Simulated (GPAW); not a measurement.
**PtSe2 (P-3m1): G0W0 on several meshes in GPAW**

Aim: the GW shift of PtSe2 (P-3m1) against the k mesh.

Method: PBE and many-body steps on it, plane waves, in GPAW 26.7.0.

**1. Set-up**

It takes space group P-3m1 (No. 164, trigonal). Conventional cell: a = 3.717 Å, b = 3.717 Å, c = 5.820 Å, α = 90.00°, β = 90.00°, γ = 120.00°. Nearest to Pt lie 6 Se at 2.52 Å. Nearest to Se lie 3 Pt at 2.52 Å. Farther neighbours and most contacts between anions are not listed.

Structure file:

```
Pt Se
1.0
     3.71731    0.00000    0.00000
    -1.85865    3.21928    0.00000
     0.00000    0.00000    5.82007
Pt Se
1 2
Direct
  0.00000 0.00000 0.00000
  0.66667 0.33333 0.77461
  0.33333 0.66667 0.22539
```

The cell and positions are those that the Materials Project relaxed with its own functionals (PBE, PBE+U or r2SCAN), kept fixed. Spin-orbit coupling is left out unless a step names it.

**2. Empty states on the mesh, 6×6×4 mesh, 457 bands**

This step: GPAW 26.7.0; DFT, PBE, plane waves, PAW.

The sums over transitions need many empty states on a uniform mesh; this step solves for them.

File run.py:

```python
import json
import numpy as np
from gpaw.mpi import world
from gpaw import GPAW

calc = GPAW('gs.gpw').fixed_density(kpts={'size': (6, 6, 4), 'gamma': True},
    parallel={'domain': 1, 'band': 1},
    txt='nscf.txt')
calc.diagonalize_full_hamiltonian(nbands=457)
calc.write('full.gpw', mode='all')
res = {}
kpts = calc.get_ibz_k_points()
res['kpts'] = kpts
res['eigenvalues'] = [calc.get_eigenvalues(kpt=k) for k in range(len(kpts))]
res['n_electrons'] = calc.get_number_of_electrons()

if world.rank == 0:
    with open('result.json', 'w') as f:
        json.dump(res, f, default=lambda x: x.tolist())
```

Launch:

```
$ mpirun -n 4 gpaw python run.py
```

Numbers of over 12 decimals in the logs are rounded to 6 here.

Log:

```text
Diagonalizing LCAO Hamiltonian
Converting LCAO to pw mode
convergence criteria:
- Maximum integral of absolute [eigenst]ate change: 4e-08 eV^2 / valence electron
maximum number of iterations: 100

SCF iterations
|iter     |     time |      energy | eigst |  dens |
|iter:   1|  |             | +0.58 |       |
|iter:   2|  |             | -1.12 |       |
|iter:   3|  |             | -2.38 |       |
[...]
|iter:   8|  |             | -6.54 |       |
|iter:   9|  |             | -7.33 |       |
|iter:  10|  |             | -8.04c|       |
SCF steps: 10
  __  _  _
 | _ |_)|_||  |
 |__||  | ||/\| - 26.7.0

Input parameters:
  mode=PW(ecut=450.000000),
  convergence={'density': 1e-06, 'bands': -3},
  gpts=array([20, 20, 30]),
  kpts=MonkhorstPack(size=(6, 6, 4), gamma=True),
  maxiter=100,
  nbands=21,
  occupations=Occupations(name='fermi-dirac', width=0.001, fixmagmom=False),
  parallel={'domain': 1, 'band': 1},
  xc=XC(name='PBE')
Matrix size: 1526x1526
# Writing to full.gpw (mode='all')
  [... matrices ...]

timing:  # [seconds]
  Total: 16.624  # ━━━━━━━━━━━━━━━━━━━━━━━━━━━━━━━━━━━━━━━━━━━━━━━━━━━━━━━━━━
```

Elapsed: 22 s, on 4 MPI ranks of Intel Xeon Platinum 8375C at 2.90GHz (Ice Lake), shared host; peak memory 1.6 GiB; 86 s of CPU time.

This step gave:

```
gap                                                           : 0.7236 eV
k of the valence top                                          : 0, 0, 0
k of the conduction bottom                                    : 0.3333, 0.3333, 0
least direct gap                                              : 1.184 eV
k points computed                                             : 24
lowest point of the top converged band, above the valence top : 185.7227 eV
```

On this mesh the gap is 0.724 eV.

**3. 6×6×4**

G0W0 replaces the xc potential by the self-energy, built once from these orbitals. Only a window of levels is corrected, while the sums run over the empty bands that the input names.

This step: G0W0 on PBE, plane waves, PAW.

File run.py:

```python
import json
import numpy as np
from gpaw.mpi import world
from gpaw.response.g0w0 import G0W0

gw = G0W0('full.gpw',
    filename='gw',
    kpts=[0, 3, 14],
    bands=(12, 16),
    ecut=120,
    nbands=207,
    integrate_gamma='WS',
    ppa=True)
gw.calculate()
res = {mode: {k: v for k, v in r.items() if k != 'sigma_eskwn'}
       for mode, r in gw.all_results.items()}

if world.rank == 0:
    with open('result.json', 'w') as f:
        json.dump(res, f, default=lambda x: x.tolist())
```

Launch:

```
$ mpirun -n 4 gpaw python run.py
```

Log:

```text
Using integrator: PointIntegrator
FrequencyGridDescriptor(from 0.000+0.000j to 0.000+27.211j eV, 2 points)
Nonperiodic BCs:  [False False False]
Using integrator: PointIntegrator
FrequencyGridDescriptor(from 0.000+0.000j to 0.000+27.211j eV, 2 points)
Nonperiodic BCs:  [False False False]
  ___  _ _ _
 |   || | | |
 | | || | | |
 |__ ||_____|
 |___|

BZ k-points: Symmetries present (total): 12

  [... matrices ...]
144 k-points: 6 x 6 x 4 Monkhorst-Pack grid + [1/12,1/12,1/8]
24 k-points in the irreducible part of the Brillouin zone
       k-points in crystal coordinates                weights
   0:     0.00000000    0.00000000    0.00000000          1/144
   1:     0.00000000    0.00000000    0.25000000          2/144
   2:     0.00000000    0.00000000    0.50000000          1/144
   3:     0.16666667    0.00000000   -0.25000000          6/144
   4:     0.16666667    0.00000000    0.00000000          6/144
   5:     0.16666667    0.00000000    0.25000000          6/144
   6:     0.16666667    0.00000000    0.50000000          6/144
   7:     0.33333333   -0.16666667    0.00000000          6/144
   8:     0.33333333   -0.16666667    0.25000000         12/144
   9:     0.33333333   -0.16666667    0.50000000          6/144
          ...
  23:     0.50000000    0.50000000    0.50000000          3/144

Distributing spins, k-points and bands (1 x 3 x 4) over 4 processes
Number of blocks: 1

Quasi particle states:
k-points (IBZ indices): [0, 3, 14]
Band range: (12, 16)
  [... matrices ...]
Computational parameters:
Plane wave cut-off: 120 eV
Number of bands: 207
Coulomb cutoff: None
Broadening: 0.1 eV

fxc modes: GW
Kernel: RPA
Using Godby-Needs plasmon-pole approximation:
  Fitting energy: i*E0, E0 = 1.000 Hartree
Summing all q:

Calculating screened Coulomb potential
No Coulomb truncation
FrequencyGridDescriptor(from 0.000+0.000j to 0.000+27.211j eV, 2 points)
Removing empty qpoint cache files...

Calculating chi0 body with:
    Ground state adapter containing:
    Number of spins: 1
    Number of kpoints: 144
    Number of irreducible kpoints: 24
    Number of completely occupied states: 14
    Number of partially occupied states: 14
    Occupied states memory: 2.5634765625 M / cpu

    Linear response parametrization:
    q_c: [1.3877787807814457e-17, 1.3877787807814457e-17, 0.0]
    Number of frequency points: 2
    Planewave cutoff: 120.0
    Number of bands: 207
    Number of planewaves: 221
    Broadening (eta): 1e-06
    comm.size: 4
    kncomm.size: 4
    blockcomm.size: 1

    Memory estimate of potentially large arrays:
        chi0_wGG: 1.490509 M / cpu
Integrating chi0 body.

Symmetries of q_c:
    Direct symmetries (Uq -> q): 12
    Indirect symmetries (TUq -> q): 0
In total 12 allowed symmetries.

  [... matrices ...]
24 groups of equivalent kpoints. 83.333333% reduction.

Integral kind: response function
Integrating chi0 head and wings.

Symmetries of q_c:
    Direct symmetries (Uq -> q): 12
    Indirect symmetries (TUq -> q): 0
In total 12 allowed symmetries.

  [... matrices ...]
24 groups of equivalent kpoints. 83.333333% reduction.

Integral kind: response function wings

Calculating chi0 body with:
    Ground state adapter containing:
    Number of spins: 1
    Number of kpoints: 144
    Number of irreducible kpoints: 24
    Number of completely occupied states: 14
    Number of partially occupied states: 14
[... the further q-points ...]

Results:
f:      Occupation numbers
eps:     KS-eigenvalues [eV]
vxc:     KS vxc [eV]
exx:     Exact exchange [eV]
sigma:   Self-energies [eV]
dsigma:  Self-energy derivatives
Z:       Renormalization factors
qp:      QP-energies [eV]

k-point 0 (0): (0.000, 0.000, 0.000)                GW
band       f     eps     vxc     exx   sigma  dsigma       Z      qp
                                                                   GW
  12   1.000   5.652 -16.117 -17.651   1.152  -0.277   0.783   5.352
  13   1.000   6.178 -15.665 -16.711   0.719  -0.282   0.780   5.923
  14   0.000   8.427 -20.342 -17.026  -2.621  -0.281   0.781   8.970
  15   0.000   8.427 -20.342 -17.026  -2.621  -0.281   0.781   8.970

k-point 1 (3): (0.167, 0.000, -0.250)                GW
band       f     eps     vxc     exx   sigma  dsigma       Z      qp
                                                                   GW
  12   1.000   5.598 -17.487 -19.408   1.610  -0.278   0.782   5.355
  13   1.000   6.084 -18.100 -19.794   1.491  -0.282   0.780   5.926
[...]
k-point 2 (14): (0.333, 0.333, 0.000)                GW
band       f     eps     vxc     exx   sigma  dsigma       Z      qp
                                                                   GW
[...]
13   1.000   4.774 -21.156 -24.651   3.376  -0.294   0.773   4.682
  14   0.000   6.902 -19.488 -16.338  -2.555  -0.272   0.786   7.370
  15   0.000   6.902 -19.488 -16.338  -2.555  -0.272   0.786   7.370
```

Wall time 6.3 min (4 MPI ranks); peak memory 1.8 GiB; 25 min of CPU time.

Numbers from this step:

```yaml
g0w0_gap_on_the_points_computed: 1.444 eV
least_direct_g0w0_gap_on_the_computed_points: 1.783 eV
z_at_the_valence_top: 0.7802
z_at_the_conduction_bottom: 0.7862
starting_gap_on_the_mesh: 0.7236 eV
k_of_the_valence_top: 0.1667, 0, -0.25
k_of_the_conduction_bottom: 0.3333, 0.3333, 0
```

The gap on the mesh goes from 0.72 eV to 1.44 eV, a correction of +0.72 eV.

**4. Empty states on the mesh, 3×3×2 mesh, 217 bands**

This step: DFT, PBE, plane waves, PAW.

File run.py:

```python
import json
import numpy as np
from gpaw.mpi import world
from gpaw import GPAW

calc = GPAW('gs.gpw').fixed_density(kpts={'size': (3, 3, 2), 'gamma': True},
    parallel={'domain': 1, 'band': 1},
    txt='nscf.txt')
calc.diagonalize_full_hamiltonian(nbands=217)
calc.write('full.gpw', mode='all')
res = {}
kpts = calc.get_ibz_k_points()
res['kpts'] = kpts
res['eigenvalues'] = [calc.get_eigenvalues(kpt=k) for k in range(len(kpts))]
res['n_electrons'] = calc.get_number_of_electrons()

if world.rank == 0:
    with open('result.json', 'w') as f:
        json.dump(res, f, default=lambda x: x.tolist())
```

Launch:

```
$ mpirun -n 4 gpaw python run.py
```

Log:

```text
Diagonalizing LCAO Hamiltonian
Converting LCAO to pw mode
convergence criteria:
- Maximum integral of absolute [eigenst]ate change: 4e-08 eV^2 / valence electron
maximum number of iterations: 100

SCF iterations
|iter     |     time |      energy | eigst |  dens |
|iter:   1|  |             | +0.62 |       |
|iter:   2|  |             | -1.20 |       |
|iter:   3|  |             | -2.71 |       |
|iter:   4|  |             | -4.12 |       |
|iter:   5|  |             | -5.42 |       |
|iter:   6|  |             | -6.69 |       |
|iter:   7|  |             | -7.76c|       |
SCF steps: 7
  __  _  _
 | _ |_)|_||  |
 |__||  | ||/\| - 26.7.0

Input parameters:
  mode=PW(ecut=450.000000),
  convergence={'density': 1e-06, 'bands': -3},
  gpts=array([20, 20, 30]),
  kpts=MonkhorstPack(size=(3, 3, 2), gamma=True),
  maxiter=100,
  nbands=21,
  occupations=Occupations(name='fermi-dirac', width=0.001, fixmagmom=False),
  parallel={'domain': 1, 'band': 1},
  xc=XC(name='PBE')
Matrix size: 1509x1509
# Writing to full.gpw (mode='all')
  [... matrices ...]

timing:  # [seconds]
  Total: 4.240  # ━━━━━━━━━━━━━━━━━━━━━━━━━━━━━━━━━━━━━━━━━━━━━━━━━━━━━━━━━━━
```

The job ended after 7.9 s (4 MPI ranks; peak memory 1.3 GiB).

This step gave:

```
gap                                                           : 0.7236 eV
k of the valence top                                          : 0, 0, 0
k of the conduction bottom                                    : 0.3333, 0.3333, 0
least direct gap                                              : 2.083 eV
k points computed                                             : 6
lowest point of the top converged band, above the valence top : 108.5847 eV
```

On this mesh the gap is 0.724 eV.

**5. 3×3×2**

This step: G0W0 on PBE, plane waves, PAW.

File run.py:

```python
import json
import numpy as np
from gpaw.mpi import world
from gpaw.response.g0w0 import G0W0

gw = G0W0('full.gpw',
    filename='gw',
    kpts=[0, 3, 4],
    bands=(12, 16),
    ecut=120,
    nbands=207,
    integrate_gamma='WS',
    ppa=True)
gw.calculate()
res = {mode: {k: v for k, v in r.items() if k != 'sigma_eskwn'}
       for mode, r in gw.all_results.items()}

if world.rank == 0:
    with open('result.json', 'w') as f:
        json.dump(res, f, default=lambda x: x.tolist())
```

Launch:

```
$ mpirun -n 4 gpaw python run.py
```

Log:

```text
Using integrator: PointIntegrator
FrequencyGridDescriptor(from 0.000+0.000j to 0.000+27.211j eV, 2 points)
Nonperiodic BCs:  [False False False]
Using integrator: PointIntegrator
FrequencyGridDescriptor(from 0.000+0.000j to 0.000+27.211j eV, 2 points)
Nonperiodic BCs:  [False False False]
  ___  _ _ _
 |   || | | |
 | | || | | |
 |__ ||_____|
 |___|

BZ k-points: Symmetries present (total): 12

  [... matrices ...]
18 k-points: 3 x 3 x 2 Monkhorst-Pack grid + [0.000000,0.000000,1/4]
6 k-points in the irreducible part of the Brillouin zone
       k-points in crystal coordinates                weights
   0:     0.00000000    0.00000000    0.00000000          1/18
   1:     0.00000000    0.00000000    0.50000000          1/18
   2:     0.33333333    0.00000000    0.00000000          6/18
   3:     0.33333333    0.00000000    0.50000000          6/18
   4:     0.33333333    0.33333333    0.00000000          2/18
   5:     0.33333333    0.33333333    0.50000000          2/18

Distributing spins, k-points and bands (1 x 3 x 4) over 4 processes
Number of blocks: 1

Quasi particle states:
k-points (IBZ indices): [0, 3, 4]
Band range: (12, 16)
  [... matrices ...]
Computational parameters:
Plane wave cut-off: 120 eV
Number of bands: 207
Coulomb cutoff: None
Broadening: 0.1 eV

fxc modes: GW
Kernel: RPA
Using Godby-Needs plasmon-pole approximation:
  Fitting energy: i*E0, E0 = 1.000 Hartree
Summing all q:

Calculating screened Coulomb potential
No Coulomb truncation
FrequencyGridDescriptor(from 0.000+0.000j to 0.000+27.211j eV, 2 points)
Removing empty qpoint cache files...

Calculating chi0 body with:
    Ground state adapter containing:
    Number of spins: 1
    Number of kpoints: 18
    Number of irreducible kpoints: 6
    Number of completely occupied states: 14
[...]
Memory estimate of potentially large arrays:
        chi0_wGG: 1.490509 M / cpu
Integrating chi0 body.

Symmetries of q_c:
    Direct symmetries (Uq -> q): 12
    Indirect symmetries (TUq -> q): 0
In total 12 allowed symmetries.

  [... matrices ...]
6 groups of equivalent kpoints. 66.666667% reduction.

Integral kind: response function
Integrating chi0 head and wings.

Symmetries of q_c:
    Direct symmetries (Uq -> q): 12
    Indirect symmetries (TUq -> q): 0
In total 12 allowed symmetries.

  [... matrices ...]
6 groups of equivalent kpoints. 66.666667% reduction.

Integral kind: response function wings

Calculating chi0 body with:
    Ground state adapter containing:
    Number of spins: 1
    Number of kpoints: 18
    Number of irreducible kpoints: 6
    Number of completely occupied states: 14
    Number of partially occupied states: 14
    Occupied states memory: 2.5634765625 M / cpu

[... the further q-points ...]

Results:
f:      Occupation numbers
eps:     KS-eigenvalues [eV]
vxc:     KS vxc [eV]
exx:     Exact exchange [eV]
sigma:   Self-energies [eV]
dsigma:  Self-energy derivatives
Z:       Renormalization factors
qp:      QP-energies [eV]

k-point 0 (0): (0.000, 0.000, 0.000)                GW
band       f     eps     vxc     exx   sigma  dsigma       Z      qp
                                                                   GW
  12   1.000   5.652 -16.117 -17.816   1.193  -0.273   0.785   5.254
  13   1.000   6.178 -15.665 -16.577   0.566  -0.280   0.781   5.908
  14   0.000   8.427 -20.342 -17.083  -2.500  -0.277   0.783   9.022
[...]
k-point 1 (3): (0.333, 0.000, 0.500)                GW
band       f     eps     vxc     exx   sigma  dsigma       Z      qp
                                                                   GW
[...]
k-point 2 (4): (0.333, 0.333, 0.000)                GW
band       f     eps     vxc     exx   sigma  dsigma       Z      qp
                                                                   GW
[...]
14   0.000   6.902 -19.488 -16.262  -2.571  -0.270   0.787   7.418
  15   0.000   6.902 -19.488 -16.262  -2.571  -0.270   0.787   7.418
```

Elapsed: 30 s, on 4 MPI ranks; peak memory 1.3 GiB; 2 min of CPU time.

Numbers from this step:

```yaml
g0w0_gap_on_the_points_computed: 1.510 eV
least_direct_g0w0_gap_on_the_computed_points: 2.774 eV
z_at_the_valence_top: 0.7812
z_at_the_conduction_bottom: 0.7874
starting_gap_on_the_mesh: 0.7236 eV
k_of_the_valence_top: 0, 0, 0
k_of_the_conduction_bottom: 0.3333, 0.3333, 0
```

Against G0W0 in GPAW (6×6×4 mesh, 207 bands, screening to 120 eV, Godby-Needs plasmon pole), the gap moves by +0.065 eV.

**6. The runs together**

Times are wall times on 4 MPI ranks of Intel Xeon Platinum 8375C at 2.90GHz (Ice Lake), shared host, good to a factor of about two.

```csv
run,mesh,bands,screening cutoff (eV),DFT gap (eV),gap on the mesh (eV),direct (eV),time
6×6×4,6×6×4,207,120,0.724,1.444,1.783,6.3 min
3×3×2,3×3×2,207,120,0.724,1.510,2.774,30 s
```

**7. What came out**

| Item | Value |
| --- | --- |
| 6×6×4 | 1.444 eV |
| 3×3×2 | 1.510 eV |
| known limits | not at the basis limit; no spin polarisation; d states lean on the start; no spin-orbit coupling; coarse k mesh |

3×3×2: +0.065 eV against 6×6×4. Bands and cutoff are finite, so the gap is not at the basis limit. The miss can reach some tenths of an eV and take either sign; the mesh is an error of its own. These stock PAW sets were not made for GW; the filled d or f shell of Se lies in the frozen core, which bears on start and correction. In the G0W0 runs levels were corrected at 3 k points alone, so a gap called «on the mesh» is the least over those, and an edge elsewhere would be missed. The 6×6×4 mesh is coarse for this cell, which bears on the long-range parts of exchange and screening. The runs have no spin polarisation. For a closed low-spin shell that is the natural state; where a d or f shell is open it is a constraint, and the gap is then not the crystal's own. With d states at the gap, one-shot GW leans hard on its start. The many-body steps are scalar-relativistic: spin-orbit coupling is not in them.

[Paths, hosts, dates, memory and timing lines, banners, echoed tables and standing remarks are left out of the program output.]

[Logs are printed without paths, hosts, clocks, repeated set-up lines and the standing remarks that a program may print on its own settings, such as how far it seeks lower states.]

[Runs of the session that timed out or met a known fault of the program may be left out.]

[Hosts, paths, dates, database ids (printed as entryN), source tags and the programs' standing remarks are cut or masked in the printed files.]
